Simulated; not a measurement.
# Hyperfine shifts in LiFeSiO4 from spin-polarised DFT

Wanted: contact shifts and dipolar anisotropies of 7Li, 29Si and 17O in paramagnetic LiFeSiO4 at 340 K.

Method: DFT, PBEsol+U, plane-wave PAW, default files (PAW set soft_2), collinear spin, scalar-relativistic.

## Step 1: Starting point

It takes space group P6_422 (No. 181, hexagonal). The conventional cell has a = 5.413 Å, b = 5.413 Å, c = 12.117 Å, α = 90.00°, β = 90.00°, γ = 120.00°. Nearest to Fe lie 4 O at 1.87 Å. Nearest to Si lie 4 O at 1.64 Å. Nearest to O lie 1 Si at 1.64 Å and 1 Fe at 1.87 Å and 1 Li at 2.07 Å. Nearest to Li lie 4 O at 2.07 Å. Farther neighbours and most contacts between anions are not listed.

The cell is a computed entry of the Materials Project; it need not be the form that is stable at ambient conditions. The atoms were relaxed beforehand at this level of theory at fixed cell, with all moments parallel.

## Step 2: The ferromagnetic state

The hyperfine field is read from the state with all Fe moments parallel, which stands for the saturated paramagnet. A Hubbard U holds the open shell closer to the ion than the plain functional does, which changes how much spin reaches the ligands.

input.yaml reads:

```yaml
crystal:
  lattice:
    - [5.4131622356, 0.0, 0.0]
    - [-2.7065811178, 4.6879360108, 0.0]
    - [0.0, 0.0, 12.1174185]
  atoms:
    - { symbol: Fe, position: [0.5, 0.0, 0.0], spin: 5.0 }
    - { symbol: Fe, position: [0.5, 0.5, 0.6666666667], spin: 5.0 }
    - { symbol: Fe, position: [0.0, 0.5, 0.3333333333], spin: 5.0 }
    - { symbol: Si, position: [0.5, 0.0, 0.5] }
    - { symbol: Si, position: [0.5, 0.5, 0.1666666667] }
    - { symbol: Si, position: [0.0, 0.5, 0.8333333333] }
    - { symbol: O, position: [0.8137201246, 0.2110775847, 0.9071626817] }
    - { symbol: O, position: [0.7889224153, 0.1862798754, 0.4261706516] }
    - { symbol: O, position: [0.8137201246, 0.6026425399, 0.759503985] }
    - { symbol: O, position: [0.7889224153, 0.6026425399, 0.240496015] }
    - { symbol: O, position: [0.3973574601, 0.1862798754, 0.5738293484] }
    - { symbol: O, position: [0.3973574601, 0.2110775847, 0.0928373183] }
    - { symbol: O, position: [0.6026425399, 0.7889224153, 0.0928373183] }
    - { symbol: O, position: [0.6026425399, 0.8137201246, 0.5738293484] }
    - { symbol: O, position: [0.2110775847, 0.3973574601, 0.240496015] }
    - { symbol: O, position: [0.1862798754, 0.3973574601, 0.759503985] }
    - { symbol: O, position: [0.2110775847, 0.8137201246, 0.4261706516] }
    - { symbol: O, position: [0.1862798754, 0.7889224153, 0.9071626817] }
    - { symbol: Li, position: [0.0, 0.0, 0.1666666667] }
    - { symbol: Li, position: [0.0, 0.0, 0.8333333333] }
    - { symbol: Li, position: [0.0, 0.0, 0.5] }
magnetization:
  spin_polarized: true
kpoints:
  mp_grid: { grid: [5, 5, 2] }
scf:
  lower_state_search: "off"
  occupations: { method: fermi_dirac, width: 0.02 }
hamiltonian:
  xc: pbesol
  hubbard: [{ species: Fe, l: d, u_eff: 5.3 }]
output:
  efg:
    contact_densities: true
    quadrupole_moments_barn: { O: -0.02558, Li: -0.0401 }
  forces: false
  write_density: true
  write_potential: true
  elf: true
  volumetric_format: npy
```

Command:

```bash
dft run input.yaml --threads 4 --pin off --max-ram 16384MiB --backend cpu --events-out ev --progress --plain --runs-dir out
```

Numbers of over 12 decimals in the logs are rounded to 6 here.

The program printed:

```text
[a pick of lines, long numbers rounded; other set-up, energy and force rows are left out]
Functional definition: PBEsol
Crystal: 21 atoms, lattice volume = 307.498 Å³
Basis set: ecut = 420 eV, 5999 PW (Γ)
Symmetry: 12 space group operations
Magnetic group: BNS 181.173 (UNI 1403), of the structure as read, at distance tolerance 6.7e-5 Å
k-points: 10 of 50
Functional: x = pbesol(κ = 0.804, μ = 0.123457), c = pbesol(β = 0.046)
SCF iter   1: F=—  HF=-22562.877939 eV  |F-HF|=—  |Δ(HF+E_count)|=         —  Δρ=8.07e-2 (↑4.34e-2 ↓8.07e-2)  dr2=3.89e1  dr2_m=3.45e0  M=15.000 μB ∫|m|=15.000 μB  β_m=0.30  ethr=3.10e-3  ⟨swp⟩=6.5  Hψ=8138  notcnv=0  defer=18
preconditioner: auto → Resta (q_TF=auto, 2.396 Å⁻¹)  ε∞=3.4  [insulator: Δε(μ)=0.605 eV  Ē_g=14.280 eV  σ=0.020 eV  W_gap=1.00  n_scr=68 (ndim 8)  ℏωp=22.3 eV  f_vac=0.068  D(μ)=0.00/eV (n_scr^D=0)  ε∞_Penn≈3.4]
SCF iter   2: F=—  HF=-22557.518944 eV  |F-HF|=—  |Δ(HF+E_count)|=    5.36e0  Δρ=2.50e-2 (↑2.50e-2 ↓2.30e-2)  dr2=7.67e0  dr2_m=1.21e-1  M=15.000 μB ∫|m|=15.002 μB  β_m=1.00  ethr=3.10e-3  ⟨swp⟩=3.3  Hψ=4214  notcnv=0  defer=348
SCF iter   3: F=—  HF=-22556.923804 eV  |F-HF|=—  |Δ(HF+E_count)|=   5.95e-1  Δρ=1.47e-2 (↑1.47e-2 ↓1.41e-2)  dr2=2.60e0  dr2_m=3.22e-2  M=15.000 μB ∫|m|=15.016 μB  β_m=0.30  ethr=3.10e-3  ⟨swp⟩=2.2  Hψ=2752  notcnv=0  defer=348
SCF iter   4: F=—  HF=-22556.866209 eV  |F-HF|=—  |Δ(HF+E_count)|=   5.76e-2  Δρ=9.63e-3 (↑8.39e-3 ↓9.63e-3)  dr2=5.94e-1  dr2_m=2.05e-2  M=15.000 μB ∫|m|=15.020 μB  β_m=0.30  ethr=1.84e-3  ⟨swp⟩=2.4  Hψ=2960  notcnv=0  defer=348
SCF iter   5: F=—  HF=-22557.017384 eV  |F-HF|=—  |Δ(HF+E_count)|=   1.51e-1  Δρ=4.22e-3 (↑4.22e-3 ↓4.19e-3)  dr2=1.99e-1  dr2_m=2.99e-3  M=15.000 μB ∫|m|=15.025 μB  β_m=1.00  ethr=4.21e-4  ⟨swp⟩=2.6  Hψ=2746  notcnv=0  defer=348
SCF iter   6: F=—  HF=-22557.032440 eV  |F-HF|=—  |Δ(HF+E_count)|=   1.51e-2  Δρ=2.47e-3 (↑2.47e-3 ↓1.45e-3)  dr2=3.88e-2  dr2_m=1.77e-3  M=15.000 μB ∫|m|=15.027 μB  β_m=0.30  ethr=1.41e-4  ⟨swp⟩=2.0  Hψ=2503  notcnv=0  defer=348
SCF iter   7: F=—  HF=-22557.089781 eV  |F-HF|=—  |Δ(HF+E_count)|=   5.73e-2  Δρ=4.63e-3 (↑1.03e-3 ↓4.63e-3)  dr2=9.60e-2  dr2_m=1.08e-2  M=15.000 μB ∫|m|=15.025 μB  β_m=0.30  ethr=2.75e-5  ⟨swp⟩=3.1  Hψ=3202  notcnv=0  defer=348
SCF iter   8: F=—  HF=-22557.087105 eV  |F-HF|=—  |Δ(HF+E_count)|=   2.68e-3  Δρ=1.83e-3 (↑3.67e-4 ↓1.83e-3)  dr2=1.44e-2  dr2_m=2.31e-3  M=15.000 μB ∫|m|=15.028 μB  β_m=1.00  ethr=2.75e-5  ⟨swp⟩=2.4  Hψ=2974  notcnv=0  defer=348
SCF iter   9: F=—  HF=-22557.090972 eV  |F-HF|=—  |Δ(HF+E_count)|=   3.87e-3  Δρ=6.96e-4 (↑3.23e-4 ↓6.96e-4)  dr2=5.82e-4  dr2_m=6.27e-4  M=15.000 μB ∫|m|=15.030 μB  β_m=1.00  ethr=1.02e-5  ⟨swp⟩=2.6  Hψ=2663  notcnv=0  defer=348
SCF iter  10: F=—  HF=-22557.090830 eV  |F-HF|=—  |Δ(HF+E_count)|=   1.42e-4  Δρ=1.21e-4 (↑8.50e-5 ↓1.21e-4)  dr2=5.28e-5  dr2_m=1.10e-5  M=15.000 μB ∫|m|=15.030 μB  β_m=0.30  ethr=4.13e-7  ⟨swp⟩=2.0  Hψ=3171  notcnv=0  defer=348
SCF iter  11: F=—  HF=-22557.092235 eV  |F-HF|=—  |Δ(HF+E_count)|=   1.40e-3  Δρ=7.45e-5 (↑7.45e-5 ↓5.57e-5)  dr2=3.09e-5  dr2_m=6.03e-6  M=15.000 μB ∫|m|=15.031 μB  β_m=0.30  ethr=3.74e-8  ⟨swp⟩=2.0  Hψ=3042  notcnv=0  defer=348
SCF iter  12: F=—  HF=-22557.092683 eV  |F-HF|=—  |Δ(HF+E_count)|=   4.48e-4  Δρ=7.27e-5 (↑5.68e-5 ↓7.27e-5)  dr2=6.41e-6  dr2_m=9.53e-6  M=15.000 μB ∫|m|=15.031 μB  β_m=0.65  ethr=2.19e-8  ⟨swp⟩=2.5  Hψ=2871  notcnv=0  defer=348
SCF iter  13: F=—  HF=-22557.093268 eV  |F-HF|=—  |Δ(HF+E_count)|=   5.85e-4  Δρ=7.58e-5 (↑7.42e-5 ↓7.58e-5)  dr2=4.35e-5  dr2_m=2.21e-6  M=15.000 μB ∫|m|=15.031 μB  β_m=0.61  ethr=4.55e-9  ⟨swp⟩=2.7  Hψ=3490  notcnv=0  defer=348
SCF iter  14: F=—  HF=-22557.093269 eV  |F-HF|=—  |Δ(HF+E_count)|=   7.76e-7  Δρ=6.89e-5 (↑7.28e-6 ↓6.89e-5)  dr2=1.13e-5  dr2_m=3.43e-6  M=15.000 μB ∫|m|=15.031 μB  β_m=0.73  ethr=4.55e-9  ⟨swp⟩=2.0  Hψ=3060  notcnv=0  defer=348
SCF iter  15: F=—  HF=-22557.093273 eV  |F-HF|=—  |Δ(HF+E_count)|=   4.31e-6  Δρ=2.62e-5 (↑4.86e-6 ↓2.62e-5)  dr2=1.53e-6  dr2_m=5.06e-7  M=15.000 μB ∫|m|=15.031 μB  β_m=0.86  ethr=4.55e-9  ⟨swp⟩=2.5  Hψ=2757  notcnv=0  defer=348
SCF iter  16: F=—  HF=-22557.093274 eV  |F-HF|=—  |Δ(HF+E_count)|=   1.05e-6  Δρ=7.73e-6 (↑7.73e-6 ↓7.04e-6)  dr2=3.56e-7  dr2_m=2.16e-8  M=15.000 μB ∫|m|=15.031 μB  β_m=0.68  ethr=1.09e-9  ⟨swp⟩=2.0  Hψ=2714  notcnv=0  defer=348
SCF iter  17: F=-22557.093274 eV  HF=-22557.093274 eV  |F-HF|=9.39e-10  |Δ(HF+E_count)|=   4.81e-8  Δρ=7.96e-7 (↑7.45e-7 ↓7.96e-7)  dr2=4.40e-9  dr2_m=3.47e-10  M=15.000 μB ∫|m|=15.031 μB  ethr=7.09e-11  ⟨swp⟩=10.8  Hψ=9527  notcnv=0
SCF 1 converged in 17 iterations: F = -22557.093274 eV  dr2 = 4.40e-9
SCF converged after 17 iterations
Magnetization: 15.0000 μB (78.0000 up, 63.0000 down)
Absolute magnetization: 15.0312 μB (∫|ρ↑−ρ↓|, with the PAW one-centre terms)
[...]
atom   3  Fe V_zz =    -2.313565   η = 0.1819   by run symmetry: allowed
            electrostatic potential = -3195.303910 V   contact ρ = 100347.782780 e/Å³   contact ρ_s (e/Å³): all electrons -4.108743, valence +6.475046
  atom   4  Si V_zz =    -1.385012   η = 0.0642   by run symmetry: allowed
            electrostatic potential = -1354.488417 V   contact ρ = 12753.193074 e/Å³   contact ρ_s (e/Å³): all electrons +0.700303, valence +0.707212
  atom   5  Si V_zz =    -1.385012   η = 0.0642   by run symmetry: allowed
            electrostatic potential = -1354.488417 V   contact ρ = 12753.193069 e/Å³   contact ρ_s (e/Å³): all electrons +0.700302, valence +0.707212
  atom   6  Si V_zz =    -1.385012   η = 0.0642   by run symmetry: allowed
            electrostatic potential = -1354.488417 V   contact ρ = 12753.193069 e/Å³   contact ρ_s (e/Å³): all electrons +0.700302, valence +0.707212
  atom   7  O  V_zz =    +6.385639   η = 0.3315   by run symmetry: allowed   C_q = -3.9497 MHz
            electrostatic potential = -618.040180 V   contact ρ = 2141.512181 e/Å³   contact ρ_s (e/Å³): all electrons +0.683940, valence +0.910046
  atom   8  O  V_zz =    +6.385639   η = 0.3315   by run symmetry: allowed   C_q = -3.9497 MHz
            electrostatic potential = -618.040180 V   contact ρ = 2141.512181 e/Å³   contact ρ_s (e/Å³): all electrons +0.683940, valence +0.910046
  atom   9  O  V_zz =    +6.385639   η = 0.3315   by run symmetry: allowed   C_q = -3.9497 MHz
            electrostatic potential = -618.040180 V   contact ρ = 2141.512181 e/Å³   contact ρ_s (e/Å³): all electrons +0.683940, valence +0.910046
  atom  10  O  V_zz =    +6.385639   η = 0.3315   by run symmetry: allowed   C_q = -3.9497 MHz
            electrostatic potential = -618.040180 V   contact ρ = 2141.512181 e/Å³   contact ρ_s (e/Å³): all electrons +0.683940, valence +0.910046
  atom  11  O  V_zz =    +6.385639   η = 0.3315   by run symmetry: allowed   C_q = -3.9497 MHz
            electrostatic potential = -618.040180 V   contact ρ = 2141.512181 e/Å³   contact ρ_s (e/Å³): all electrons +0.683940, valence +0.910046
  atom  12  O  V_zz =    +6.385639   η = 0.3315   by run symmetry: allowed   C_q = -3.9497 MHz
            electrostatic potential = -618.040180 V   contact ρ = 2141.512181 e/Å³   contact ρ_s (e/Å³): all electrons +0.683940, valence +0.910046
  atom  13  O  V_zz =    +6.385639   η = 0.3315   by run symmetry: allowed   C_q = -3.9497 MHz
            electrostatic potential = -618.040180 V   contact ρ = 2141.512181 e/Å³   contact ρ_s (e/Å³): all electrons +0.683940, valence +0.910046
  atom  14  O  V_zz =    +6.385639   η = 0.3315   by run symmetry: allowed   C_q = -3.9497 MHz
            electrostatic potential = -618.040180 V   contact ρ = 2141.512181 e/Å³   contact ρ_s (e/Å³): all electrons +0.683940, valence +0.910046
  atom  15  O  V_zz =    +6.385639   η = 0.3315   by run symmetry: allowed   C_q = -3.9497 MHz
            electrostatic potential = -618.040180 V   contact ρ = 2141.512181 e/Å³   contact ρ_s (e/Å³): all electrons +0.683940, valence +0.910046
  atom  16  O  V_zz =    +6.385639   η = 0.3315   by run symmetry: allowed   C_q = -3.9497 MHz
            electrostatic potential = -618.040180 V   contact ρ = 2141.512181 e/Å³   contact ρ_s (e/Å³): all electrons +0.683940, valence +0.910046
  atom  17  O  V_zz =    +6.385639   η = 0.3315   by run symmetry: allowed   C_q = -3.9497 MHz
            electrostatic potential = -618.040180 V   contact ρ = 2141.512181 e/Å³   contact ρ_s (e/Å³): all electrons +0.683940, valence +0.910046
  atom  18  O  V_zz =    +6.385639   η = 0.3315   by run symmetry: allowed   C_q = -3.9497 MHz
            electrostatic potential = -618.040180 V   contact ρ = 2141.512181 e/Å³   contact ρ_s (e/Å³): all electrons +0.683940, valence +0.910046
  atom  19  Li V_zz =    -0.173965   η = 0.1963   by run symmetry: allowed   C_q = +0.1687 MHz
            electrostatic potential = -165.824230 V   contact ρ = 92.912946 e/Å³   contact ρ_s (e/Å³): all electrons +0.016766, valence +0.016767
  atom  20  Li V_zz =    -0.173965   η = 0.1963   by run symmetry: allowed   C_q = +0.1687 MHz
            electrostatic potential = -165.824230 V   contact ρ = 92.912946 e/Å³   contact ρ_s (e/Å³): all electrons +0.016766, valence +0.016767
  atom  21  Li V_zz =    -0.173965   η = 0.1963   by run symmetry: allowed   C_q = +0.1687 MHz
            electrostatic potential = -165.824230 V   contact ρ = 92.912946 e/Å³   contact ρ_s (e/Å³): all electrons +0.016767, valence +0.016767
--- Band table (eV; the first three rows and the last of 20) ---
  k-point 0 ↑: bands = ["-88.2614", "-88.2614", "-88.2614", "-54.3981", "-54.3981", "-54.3981", "-54.3498", "-54.3498", "-54.3498", "-54.2983", "-54.2983", "-54.2982", "-40.1589", "-40.1587", "-40.1587", "-16.0261", "-15.9215", "-15.9215", "-14.8304", "-14.8304", "-14.8214", "-14.6353", "-14.6353", "-14.5018", "-14.4984", "-14.4888", "-14.4888", "-5.6359", "-5.6359", "-5.3092", "-5.2717", "-5.2717", "-5.0789", "-5.00 [...]
  k-point 1 ↑: bands = ["-88.2614", "-88.2614", "-88.2614", "-54.3981", "-54.3981", "-54.3981", "-54.3498", "-54.3498", "-54.3498", "-54.2983", "-54.2982", "-54.2982", "-40.1588", "-40.1588", "-40.1587", "-15.9933", "-15.9933", "-15.8818", "-14.8335", "-14.8244", "-14.8244", "-14.6845", "-14.5444", "-14.5444", "-14.4953", "-14.4953", "-14.4852", "-5.7115", "-5.4437", "-5.4437", "-5.2896", "-5.1978", "-5.1978", "-4.83 [...]
  k-point 2 ↑: bands = ["-88.2614", "-88.2614", "-88.2614", "-54.3981", "-54.3981", "-54.3981", "-54.3498", "-54.3498", "-54.3498", "-54.2983", "-54.2982", "-54.2982", "-40.1589", "-40.1588", "-40.1587", "-15.9985", "-15.9219", "-15.9069", "-14.8626", "-14.8602", "-14.8220", "-14.6272", "-14.5994", "-14.5191", "-14.5035", "-14.5031", "-14.4906", "-5.7333", "-5.6162", "-5.5952", "-5.2388", "-5.0614", "-5.0513", "-4.95 [...]
  k-point 9 ↓: bands = ["-83.3114", "-83.3114", "-83.3114", "-49.5353", "-49.5353", "-49.5353", "-49.5212", "-49.5212", "-49.5212", "-49.4798", "-49.4798", "-49.4798", "-40.1542", "-40.1542", "-40.1540", "-15.6304", "-15.6277", "-15.5796", "-14.6290", "-14.6167", "-14.4695", "-14.3846", "-14.1965", "-14.1921", "-14.1463", "-14.1309", "-14.1244", "-4.0794", "-4.0783", "-3.8484", "-2.7828", "-2.7650", "-2.3266", "-2.08 [...]
Occupation matrices written to <dir>
[key lines of the parts left out:]
Free energy (F): -22557.093274 eV
Fermi energy:    3.751079 eV
```

It took 27 s on 4 threads of Arm Neoverse V2, shared host; peak memory 1.2 GiB.

The cell holds 15.00 μB on 3 Fe, so S = 2.50. The contact field is B = (2μ₀/3) μB ρ_s, 7.769 T for 1 e/Å³, and A_iso = γB/(2πS) sums over all ions. The valence part leaves out the polarisation of the shells that the files keep in the core (H has none; for Li and Na most or all inner electrons count as valence):

```tsv
site	atom	atoms in cell	links to Fe	field (T)	valence part (T)	A_iso (MHz)
Li	19	3	4 Fe through links of 118° (4)	0.130	0.130	0.862
Si	4	3	4 Fe through links of 148° (4)	5.44	5.49	-18.4
O	7	12	bonded to 1 Fe at 1.87 Å	5.31	7.07	-12.3
```

Spin density in the ac plane at fractional y = 0.000, with atoms of Fe and Si and Li within 0.2 Å of it.

Values in units of 1e0 e/Å³, 24 rows by 15 columns, each cell a mean:
```
0.0 0.0 0.0 0.0 0.0 0.2 1.5 4.5 3.1 0.7 0.1 0.0 0.0 0.0 0.0
0.0 0.0 0.0 0.0 0.0 0.0 0.2 0.4 0.3 0.1 0.0 0.0 0.0 0.0 0.0
0.0 0.0 0.0 0.0 0.0 0.0 0.0 0.0 0.0 0.0 0.0 0.0 0.0 0.0 0.0
0.0 0.0 0.0 0.0 0.0 0.0 0.0 0.0 0.0 0.0 0.0 0.0 0.0 0.0 0.0
0.0 0.0 0.0 0.0 0.0 0.0 0.0 0.0 0.0 0.0 0.0 0.0 0.0 0.0 0.0
0.0 0.0 0.0 0.0 0.0 0.0 0.0 0.0 0.0 0.0 0.0 0.0 0.0 0.0 0.0
0.0 0.0 0.0 0.0 0.0 0.0 0.0 0.0 0.0 0.0 0.0 0.0 0.0 0.0 0.0
0.0 0.0 0.0 0.0 0.0 0.0 0.0 0.0 0.0 0.0 0.0 0.0 0.0 0.0 0.0
0.0 0.0 0.0 0.0 0.0 0.0 0.0 0.0 0.0 0.0 0.0 0.0 0.0 0.0 0.0
0.0 0.0 0.0 0.0 0.0 0.0 0.0 0.0 0.0 0.0 0.0 0.0 0.0 0.0 0.0
0.0 0.0 0.0 0.0 0.0 0.0 0.0 0.0 0.0 0.0 0.0 0.0 0.0 0.0 0.0
0.0 0.0 0.0 0.0 0.0 0.0 0.0 0.0 0.0 0.0 0.0 0.0 0.0 0.0 0.0
0.0 0.0 0.0 0.0 0.0 0.0 0.0 0.0 0.0 0.0 0.0 0.0 0.0 0.0 0.0
0.0 0.0 0.0 0.0 0.0 0.0 0.0 0.0 0.0 0.0 0.0 0.0 0.0 0.0 0.0
0.0 0.0 0.0 0.0 0.0 0.0 0.0 0.0 0.0 0.0 0.0 0.0 0.0 0.0 0.0
0.0 0.0 0.0 0.0 0.0 0.0 0.0 0.0 0.0 0.0 0.0 0.0 0.0 0.0 0.0
0.0 0.0 0.0 0.0 0.0 0.0 0.0 0.0 0.0 0.0 0.0 0.0 0.0 0.0 0.0
0.0 0.0 0.0 0.0 0.0 0.0 0.0 0.0 0.0 0.0 0.0 0.0 0.0 0.0 0.0
0.0 0.0 0.0 0.0 0.0 0.0 0.0 0.0 0.0 0.0 0.0 0.0 0.0 0.0 0.0
0.0 0.0 0.0 0.0 0.0 0.0 0.0 0.0 0.0 0.0 0.0 0.0 0.0 0.0 0.0
0.0 0.0 0.0 0.0 0.0 0.0 0.0 0.0 0.0 0.0 0.0 0.0 0.0 0.0 0.0
0.0 0.0 0.0 0.0 0.0 0.0 0.0 0.1 0.0 0.0 0.0 0.0 0.0 0.0 0.0
0.0 0.0 0.0 0.0 0.0 0.1 0.5 1.2 0.9 0.2 0.0 0.0 0.0 0.0 0.0
0.0 0.0 0.0 0.0 0.0 0.4 2.4 7.5 5.1 1.1 0.1 0.0 0.0 0.0 0.0
```
Columns run along a (5.4 Å), rows up along c (12.1 Å). Atoms in or near the plane, at fractional coordinates: Fe at (0.50, 0.00), Si at (0.50, 0.50), Li at (0.00, 0.17), Li at (0.00, 0.83), Li at (0.00, 0.50).

(Continued in part 2 of 2.)

[Logs are printed without paths, hosts, clocks, repeated set-up lines and the standing remarks that a program may print on its own settings, such as how far it seeks lower states.]

[Hosts, paths, dates, database ids (printed as entryN), source tags and the programs' standing remarks are cut or masked in the printed files.]
